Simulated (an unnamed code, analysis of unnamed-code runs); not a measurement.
# A hop of Br in LaBr3 (P6_3/m), charge +1, part 2 of 2

Aim: the barrier of one jump in LaBr3 (P6_3/m) at charge +1: V_Br hop (3.6 Å). The model is a cell of 72 host atoms with 1 Br taken out; Br is the atom that moves.

unnamed code; plane-wave PAW DFT, PBEsol; nudged elastic band between two relaxed defect structures at fixed charge in a uniform background.

So far, barrier forward (eV): step 4 (nudged elastic band, charge +1, PBEsol) 0.715; step 6 (barrier from single points, PBEsol, denser k-mesh) 0.716; step 8 (barrier from single points, LDA, LDA PBEsol, analysis of unnamed-code runs) 0.681.

## 10. Single point at the top of the path, r2SCAN

The same for the top of the band.

This step: plane-wave PAW DFT, r2SCAN; single point of a defect supercell on a structure of the PBEsol path.

Input file qp1.top.r2scan/input.yaml:

```yaml
crystal:
  lattice:
    - [11.9114944, 6.87710455, 0.0]
    - [-11.91149445, 6.87710447, 0.0]
    - [0.0, 0.0, 13.31769232]
  atoms:
    - { symbol: La, position: [0.0002843, 0.33460275, 0.24844367] }
    - { symbol: La, position: [0.332989, 0.00115598, 0.25152471] }
    - { symbol: La, position: [0.68069717, 0.66975658, 0.23158318] }
[... 5 atom lines left out ...]
    - { symbol: Br, position: [0.75800581, 0.91928644, 0.26279163] }
[... 8 atom lines left out ...]
    - { symbol: Br, position: [0.82172691, 0.55827829, 0.24840834] }
[... 1 atom line left out ...]
    - { symbol: Br, position: [0.39754517, 0.50453321, 0.23073638] }
[... 6 atom lines left out ...]
    - { symbol: La, position: [0.68104496, 0.6699156, 0.60142001] }
[... 1 atom line left out ...]
    - { symbol: La, position: [0.3258226, 0.33822653, 0.41660846] }
[... 2 atom lines left out ...]
    - { symbol: Br, position: [0.43989958, 0.27065067, 0.57714173] }
    - { symbol: Br, position: [0.75814154, 0.91944283, 0.5702608] }
[... 2 atom lines left out ...]
    - { symbol: Br, position: [0.84151701, 0.76452194, 0.41652476] }
[... 1 atom line left out ...]
    - { symbol: Br, position: [0.5533665, 0.60725808, 0.41673863] }
[... 3 atom lines left out ...]
    - { symbol: Br, position: [0.82201937, 0.55840479, 0.58473387] }
[... 1 atom line left out ...]
    - { symbol: Br, position: [0.3970742, 0.50418333, 0.6022997] }
[... 26 atom lines left out ...]
    - { symbol: Br, position: [0.923757, 0.15152859, 0.74584344] }
total_charge: 1
basis:
  ecutwfc: 500
  xc_grid: 2
hamiltonian:
  xc: r2scan
kpoints:
  mp_grid: { grid: [1, 1, 1], shift: [0.25, 0.25, 0.25] }
scf:
  occupations: { method: fixed }
  max_iter: 100
output:
  forces: true
  eigenvalues: true
checkpoint:
  write: "../qp1.top.r2scan.run"
  compress: false
  write_wavefunctions: false
  write_every: 100000
```

The run is started by

```bash
$ dft run input.yaml --threads 4 --pin off --max-ram 14131MiB --backend cpu --events-out ev --progress --plain --runs-dir out
```

Run time: 68 s. Hardware: 4 threads of Arm Neoverse V2, shared host; peak memory 5.4 GiB.

Residual by cycle:

cycle, log10 residual and a bar from the least value:
```
        1        0.3 ##############################
        2       -0.7 ##########################
        3       -2.1 ####################
        4       -3.1 ###############
        5       -5.0 ########
        6       -5.8 ####
        7       -6.8
```

The run was cut off at its time limit.

After 7 cycles the residual stands at 1.6e-7.

## 11. Single point at the end point, r2SCAN

The same for the end of the band.

This step: plane-wave PAW DFT, r2SCAN; single point of a defect supercell on a structure of the PBEsol path.

Input file qp1.end.r2scan/input.yaml:

```yaml
crystal:
  lattice:
    - [11.9114944, 6.87710455, 0.0]
    - [-11.91149445, 6.87710447, 0.0]
    - [0.0, 0.0, 13.31769232]
  atoms:
    - { symbol: La, position: [0.00106308, 0.334691, 0.24923792] }
    - { symbol: La, position: [0.33067892, 0.00045592, 0.25009607] }
    - { symbol: La, position: [0.67064402, 0.65876919, 0.23999907] }
[... 5 atom lines left out ...]
    - { symbol: Br, position: [0.75078627, 0.91394564, 0.26496306] }
[... 8 atom lines left out ...]
    - { symbol: Br, position: [0.82425064, 0.55857486, 0.24730304] }
[... 1 atom line left out ...]
    - { symbol: Br, position: [0.41045989, 0.51732066, 0.25154585] }
[... 6 atom lines left out ...]
    - { symbol: La, position: [0.6706054, 0.65868385, 0.59303051] }
[... 1 atom line left out ...]
    - { symbol: La, position: [0.3323144, 0.33492561, 0.41652579] }
[... 2 atom lines left out ...]
    - { symbol: Br, position: [0.43736723, 0.26503721, 0.58355042] }
    - { symbol: Br, position: [0.75076368, 0.91392405, 0.5680572] }
[... 2 atom lines left out ...]
    - { symbol: Br, position: [0.83308963, 0.76384313, 0.41649644] }
[... 1 atom line left out ...]
    - { symbol: Br, position: [0.59416335, 0.49712969, 0.4165004] }
[... 3 atom lines left out ...]
    - { symbol: Br, position: [0.82426731, 0.55856908, 0.58570348] }
[... 1 atom line left out ...]
    - { symbol: Br, position: [0.41045554, 0.51730883, 0.58151009] }
[... 26 atom lines left out ...]
    - { symbol: Br, position: [0.92583744, 0.15247098, 0.74595096] }
total_charge: 1
basis:
  ecutwfc: 500
  xc_grid: 2
hamiltonian:
  xc: r2scan
kpoints:
  mp_grid: { grid: [1, 1, 1], shift: [0.25, 0.25, 0.25] }
scf:
  occupations: { method: fixed }
  max_iter: 100
output:
  forces: true
  eigenvalues: true
checkpoint:
  write: "../qp1.end.r2scan.run"
  compress: false
  write_wavefunctions: false
  write_every: 100000
```

The job ended after 32 s (4 threads; peak memory 5.4 GiB).

Residual by cycle:

cycle, log10 residual and a bar from the least value:
```
        1        0.3 ##############################
        2       -0.6 ######################
        3       -2.1 #########
        4       -3.2
```

The run was cut off at its time limit.

After 4 cycles the residual stands at 6.3e-4.

The program's message: “Error: SIGTERM received: cancelled by the caller after 4 completed SCF iterations”

## 12. Single point at the top of the path, PBEsol

A single point at the top of the band gives the levels near the gap and the populations there.

This step: plane-wave PAW DFT, PBEsol; single point of a defect supercell on a structure of the PBEsol path.

Input file qp1.top.probe/input.yaml:

```yaml
crystal:
  lattice:
    - [11.9114944, 6.87710455, 0.0]
    - [-11.91149445, 6.87710447, 0.0]
    - [0.0, 0.0, 13.31769232]
  atoms:
    - { symbol: La, position: [0.0002843, 0.33460275, 0.24844367] }
    - { symbol: La, position: [0.332989, 0.00115598, 0.25152471] }
    - { symbol: La, position: [0.68069717, 0.66975658, 0.23158318] }
[... 5 atom lines left out ...]
    - { symbol: Br, position: [0.75800581, 0.91928644, 0.26279163] }
[... 8 atom lines left out ...]
    - { symbol: Br, position: [0.82172691, 0.55827829, 0.24840834] }
[... 1 atom line left out ...]
    - { symbol: Br, position: [0.39754517, 0.50453321, 0.23073638] }
[... 6 atom lines left out ...]
    - { symbol: La, position: [0.68104496, 0.6699156, 0.60142001] }
[... 1 atom line left out ...]
    - { symbol: La, position: [0.3258226, 0.33822653, 0.41660846] }
[... 2 atom lines left out ...]
    - { symbol: Br, position: [0.43989958, 0.27065067, 0.57714173] }
    - { symbol: Br, position: [0.75814154, 0.91944283, 0.5702608] }
[... 2 atom lines left out ...]
    - { symbol: Br, position: [0.84151701, 0.76452194, 0.41652476] }
[... 1 atom line left out ...]
    - { symbol: Br, position: [0.5533665, 0.60725808, 0.41673863] }
[... 3 atom lines left out ...]
    - { symbol: Br, position: [0.82201937, 0.55840479, 0.58473387] }
[... 1 atom line left out ...]
    - { symbol: Br, position: [0.3970742, 0.50418333, 0.6022997] }
[... 26 atom lines left out ...]
    - { symbol: Br, position: [0.923757, 0.15152859, 0.74584344] }
total_charge: 1
basis:
  ecutwfc: 420
  xc_grid: 2
hamiltonian:
  xc: pbesol
kpoints:
  mp_grid: { grid: [1, 1, 1], shift: [0.25, 0.25, 0.25] }
scf:
  occupations: { method: fixed }
  max_iter: 100
output:
  forces: true
  eigenvalues: true
  eigenstates: { localisation: true }
  populations: true
  write_density: true
  write_potential: true
  volumetric_format: npy
  elf: true
checkpoint:
  write: "../qp1.top.probe.run"
  compress: false
  write_wavefunctions: false
  write_every: 100000
```

Wall time 40 s (4 threads); peak memory 3.9 GiB.

Residual by cycle:

cycle, log10 residual and a bar from the least value:
```
        1       -0.4 ##############################
        2       -1.2 ##########################
        3       -2.5 ###################
        4       -3.4 ##############
        5       -4.3 #########
        6       -5.0 #####
        7       -6.1
```

The run was cut off at its time limit.

After 7 cycles the residual stands at 8.7e-7.

## 13. Summary of results

```
barrier forward                                   : 0.71 eV
barrier backward                                  : 0.71 eV
end less start                                    : 0.00 eV
hop length                                        : 3.47 Å
band iterations, as the log counts them           : 6
barrier from single points, PBEsol, denser k-mesh : 0.72 eV
barrier from single points, LDA                   : 0.68 eV
```

In words: The top of the band lies 0.71 eV above the start and 0.71 eV above the end. With an assumed prefactor of 1e13 per second it gives one hop a second along this one path at about 280 K; whether such hops link up through the crystal wasn't checked. At the top Br38 stands 2.89 Å from its nearest La, 0.17 Å closer than at the start. Across functionals on this path (PBEsol 0.715 and LDA 0.681 eV) the forward values spread by 0.034 eV. The order of the top as a saddle was not checked for all atoms, so a bent path could be lower. No image-charge correction is applied; it largely cancels along a path if the charge stays localised alike. Keep in mind: one k-point off the zone centre stands for the whole zone; spin–orbit coupling, which can matter with heavy atoms, is left out.

[Logs are printed without paths, hosts, clocks, repeated set-up lines and the standing remarks that a program may print on its own settings, such as how far it seeks lower states.]

[Hosts, paths, dates, database ids (printed as entryN), source tags and the programs' standing remarks are cut or masked in the printed files.]
